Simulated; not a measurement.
Entries from a set of simulations; values are calculated unless marked as measured.

```cif
data_naf
_symmetry_space_group_name_H-M 'Fm-3m'
_symmetry_Int_Tables_number 225
_cell_length_a 4.6287
_cell_length_b 4.6287
_cell_length_c 4.6287
_cell_angle_alpha 90.000
_cell_angle_beta 90.000
_cell_angle_gamma 90.000
_cell_volume 99.17
loop_
_atom_site_label
_atom_site_type_symbol
_atom_site_symmetry_multiplicity
_atom_site_Wyckoff_symbol
_atom_site_fract_x
_atom_site_fract_y
_atom_site_fract_z
_atom_site_occupancy
Na1 Na 4 a 0.00000 0.00000 0.00000 1
F1 F 4 b 0.50000 0.00000 0.00000 1
_calc_subject 'Phonon transport in NaF (Villiaumite, Fm-3m)'
_calc_method 'DFT PBEsol, scalar-relativistic, plane waves, PAW; PAW set soft_1'
_calc_program 'unnamed code'
_calc_settings_of_one_run 'cutoff 420 eV, 12×12×12 k-mesh, fixed occupations, search for lower states off, third order supercell 3×3×3, pair cutoff 3.423 Å, distances inside cutoff 2, atoms in the supercell 54, q-mesh of the transport sums 23×23×23, isotopes natural, dipole term asked on, 6×6×6 q-mesh, PAW set soft 1'
_calc_cost '5 runs, 2 min in all on 1 × NVIDIA GB200 with 18 threads of Arm Neoverse V2, shared host (the runs of this entry)'
_calc_notes 'The program’s warnings: rigid motions undeclared. The first rung (16 atoms, cutoff 2.46 Å) gave 106 W/(m K) by relaxation time for 0.075 times the cost of the last; short cutoffs miss scattering channels and can err either way, and the meshes changed too. A measured thermal conductivity near room temperature is 18.4 W/m/K (arXiv:1611.05714); the calculated 23.2 W/m/K differs by +26 %. Four-phonon, defect and boundary scattering, which are left out, would lower the calculated value; thermal expansion is left out too. The conductivities include the coherence part between close branches; the shares for grains, isotopes, branches and paths are of the relaxation-time populations alone. Cubic couplings among atoms farther apart than the pair cutoff are dropped, and neither the cutoff nor the q-mesh was shown to be converged here.'
_calc_highest_frequency '400.6 cm⁻¹'
_calc_debye_temperature_from_the_second_moment '422 K'
_calc_kappa_at_300_k_relaxation_time '23.24 W/m/K'
_calc_mean_free_path_at_half_of_kappa '18.5 nm'
_calc_share_of_kappa_above_the_three_lowest_branches '0.147'
```

```cif
data_lif
_symmetry_space_group_name_H-M 'Fm-3m'
_symmetry_Int_Tables_number 225
_cell_length_a 3.9073
_cell_length_b 3.9073
_cell_length_c 3.9073
_cell_angle_alpha 90.000
_cell_angle_beta 90.000
_cell_angle_gamma 90.000
_cell_volume 59.65
loop_
_atom_site_label
_atom_site_type_symbol
_atom_site_symmetry_multiplicity
_atom_site_Wyckoff_symbol
_atom_site_fract_x
_atom_site_fract_y
_atom_site_fract_z
_atom_site_occupancy
Li1 Li 4 a 0.00000 0.00000 0.00000 1
F1 F 4 b 0.50000 0.00000 0.00000 1
_calc_subject 'LiF (Griceite, Fm-3m): lattice thermal conductivity'
_calc_method 'DFT LDA, scalar-relativistic, plane waves, PAW; PAW set soft_1'
_calc_program 'unnamed code'
_calc_settings_of_one_run 'cutoff 420 eV, 8×8×8 k-mesh, fixed occupations, search for lower states off, third order supercell 4×4×4, pair cutoff 2.913 Å, distances inside cutoff 2, atoms in the supercell 128, q-mesh of the transport sums 27×27×27, isotopes natural, dipole term asked on, 8×8×8 q-mesh, PAW set soft 1'
_calc_notes 'The program’s warnings: rigid motions undeclared and third order batch solves more supercells. The first rung (54 atoms, cutoff 2.91 Å) gave 19.8 W/(m K) by relaxation time for 0.38 times the cost of the last; the two share the cutoff and differ in supercell or meshes, so the cutoff itself is not tested. A measured thermal conductivity near room temperature is 17.6 W/m/K (arXiv:1611.05714); the calculated 20.5 W/m/K differs by +17 %. The relaxed cell is 9 % smaller in volume than the database cell, which stiffens most phonons and usually raises κ; no run here tested that. Four-phonon, defect and boundary scattering, which are left out, would lower the calculated value; thermal expansion is left out too. The conductivities include the coherence part between close branches; the shares for grains, isotopes, branches and paths are of the relaxation-time populations alone. Cubic couplings among atoms farther apart than the pair cutoff are dropped, and neither the cutoff nor the q-mesh was shown to be converged here.'
_calc_highest_frequency '668.2 cm⁻¹'
_calc_debye_temperature_from_the_second_moment '679 K'
_calc_kappa_at_300_k_relaxation_time '20.52 W/m/K'
_calc_mean_free_path_at_half_of_kappa '13.4 nm'
_calc_share_of_kappa_above_the_three_lowest_branches '0.092'
```

```cif
data_cdf2
_symmetry_space_group_name_H-M 'Fm-3m'
_symmetry_Int_Tables_number 225
_cell_length_a 5.2979
_cell_length_b 5.2979
_cell_length_c 5.2979
_cell_angle_alpha 90.000
_cell_angle_beta 90.000
_cell_angle_gamma 90.000
_cell_volume 148.70
loop_
_atom_site_label
_atom_site_type_symbol
_atom_site_symmetry_multiplicity
_atom_site_Wyckoff_symbol
_atom_site_fract_x
_atom_site_fract_y
_atom_site_fract_z
_atom_site_occupancy
Cd1 Cd 4 a 0.00000 0.00000 0.00000 1
F1 F 8 c 0.25000 0.75000 0.75000 1
_calc_subject 'CdF2 (Fm-3m): lattice thermal conductivity'
_calc_method 'DFT LDA, scalar-relativistic, plane waves, PAW; PAW set soft_1'
_calc_program 'unnamed code'
_calc_settings_of_one_run 'cutoff 420 eV, 6×6×6 k-mesh, fixed occupations, search for lower states off, third order supercell 3×3×3, pair cutoff 2.799 Å, distances inside cutoff 2, atoms in the supercell 81, q-mesh of the transport sums 21×21×21, isotopes natural, dipole term asked on, 6×6×6 q-mesh, PAW set soft 1'
_calc_notes 'The program’s warnings: phonon interpolation lacks quadrupole term, rigid motions undeclared and third order batch solves more supercells. The first rung (24 atoms, cutoff 2.80 Å) gave 5.63 W/(m K) by relaxation time for 0.47 times the cost of the last; the two share the cutoff and differ in supercell or meshes, so the cutoff itself is not tested. A measured thermal conductivity near room temperature is 4.3 W/m/K (arXiv:1611.05481); the calculated 5.38 W/m/K differs by +25 %. The relaxed cell is 5 % smaller in volume than the database cell, which stiffens most phonons and usually raises κ; no run here tested that. Four-phonon, defect and boundary scattering, which are left out, would lower the calculated value; thermal expansion is left out too. The conductivities include the coherence part between close branches; the shares for grains, isotopes, branches and paths are of the relaxation-time populations alone. Cubic couplings among atoms farther apart than the pair cutoff are dropped, and neither the cutoff nor the q-mesh was shown to be converged here.'
_calc_highest_frequency '413.1 cm⁻¹'
_calc_debye_temperature_from_the_second_moment '471 K'
_calc_kappa_at_300_k_relaxation_time '5.382 W/m/K'
_calc_mean_free_path_at_half_of_kappa '4.63 nm'
_calc_share_of_kappa_above_the_three_lowest_branches '0.29'
```

```cif
data_cdf2
_symmetry_space_group_name_H-M 'Fm-3m'
_symmetry_Int_Tables_number 225
_cell_length_a 5.2979
_cell_length_b 5.2979
_cell_length_c 5.2979
_cell_angle_alpha 90.000
_cell_angle_beta 90.000
_cell_angle_gamma 90.000
_cell_volume 148.70
loop_
_atom_site_label
_atom_site_type_symbol
_atom_site_symmetry_multiplicity
_atom_site_Wyckoff_symbol
_atom_site_fract_x
_atom_site_fract_y
_atom_site_fract_z
_atom_site_occupancy
Cd1 Cd 4 a 0.00000 0.00000 0.00000 1
F1 F 8 c 0.25000 0.75000 0.75000 1
_calc_subject 'Heat carried by phonons in CdF2 (Fm-3m)'
_calc_method 'DFT LDA, scalar-relativistic, plane waves, PAW; PAW set soft_1'
_calc_program 'unnamed code'
_calc_settings_of_one_run 'cutoff 420 eV, 8×8×8 k-mesh, fixed occupations, search for lower states off, third order supercell 4×4×4, pair cutoff 4.738 Å, distances inside cutoff 5, atoms in the supercell 192, q-mesh of the transport sums 21×21×21, isotopes natural, dipole term asked on, 8×8×8 q-mesh, PAW set soft 1'
_calc_notes 'The program’s warnings: phonon interpolation lacks quadrupole term, rigid motions undeclared and third order batch solves more supercells. A measured thermal conductivity near room temperature is 4.3 W/m/K (arXiv:1611.05481); the calculated 5.21 W/m/K differs by +21 %. The relaxed cell is 5 % smaller in volume than the database cell, which stiffens most phonons and usually raises κ; no run here tested that. Four-phonon, defect and boundary scattering, which are left out, would lower the calculated value; thermal expansion is left out too. The conductivities include the coherence part between close branches; the shares for grains, isotopes, branches and paths are of the relaxation-time populations alone. Cubic couplings among atoms farther apart than the pair cutoff are dropped, and neither the cutoff nor the q-mesh was shown to be converged here.'
_calc_highest_frequency '413.1 cm⁻¹'
_calc_debye_temperature_from_the_second_moment '471 K'
_calc_kappa_at_300_k_relaxation_time '5.207 W/m/K'
_calc_mean_free_path_at_half_of_kappa '4.24 nm'
_calc_share_of_kappa_above_the_three_lowest_branches '0.298'
```

Measured cost of this study's runs, whether or not they are used above (LDA, cutoff 420 eV), all on 1 × NVIDIA GB200 with 18 threads of Arm Neoverse V2, shared host:

| run | formula | atoms | k-mesh | q-mesh | supercell | third-order supercell | dense mesh | runs | wall time |
| --- | --- | --- | --- | --- | --- | --- | --- | --- | --- |
| SCF | CdF2 | 3 | 6×6×6 | – | – | – | – | 2 | 1.9 to 2.5 s each |
| cell relaxation | CdF2 | 3 | 8×8×8 | – | – | – | – | 3 | 2 to 5.2 s each |
| finite-displacement phonons and thermal conductivity | CdF2 | 3 in the unit cell | 8×8×8 | 8×8×8 | – | 4×4×4 | 21×21×21 | 1 | 13 min |
| cell relaxation | CdF2 | 3 | 9×9×9 | – | – | – | – | 1 | 2.4 s |
| finite-displacement phonons and thermal conductivity (altered settings) | CdF2 | 3 in the unit cell | 8×8×8 | – | 2×2×2 | 2×2×2 | 11×11×11 | 1 | 39 s |
| finite-displacement phonons and thermal conductivity | CdF2 | 3 in the unit cell | 6×6×6 | 6×6×6 | – | 3×3×3 | 21×21×21 | 1 | 80 s |
| SCF | LiF | 2 | 8×8×8 | – | – | – | – | 1 | 1.5 s |
| cell relaxation | LiF | 2 | 10×10×10 | – | – | – | – | 2 | 1.9 to 4 s each |
| cell relaxation | LiF | 2 | 12×12×12 | – | – | – | – | 1 | 2.7 s |
| finite-displacement phonons and thermal conductivity (altered settings) | LiF | 2 in the unit cell | 9×9×9 | – | 3×3×3 | 3×3×3 | 17×17×17 | 1 | 24 s |
| finite-displacement phonons and thermal conductivity | LiF | 2 in the unit cell | 8×8×8 | 8×8×8 | – | 4×4×4 | 27×27×27 | 1 | 81 s |

[Logs are printed without paths, hosts, clocks, repeated set-up lines and the standing remarks that a program may print on its own settings, such as how far it seeks lower states.]

[Hosts, paths, dates, database ids (printed as entryN), source tags and the programs' standing remarks are cut or masked in the printed files.]

[A step with changed settings may run another functional than the one named; its input shows which.]
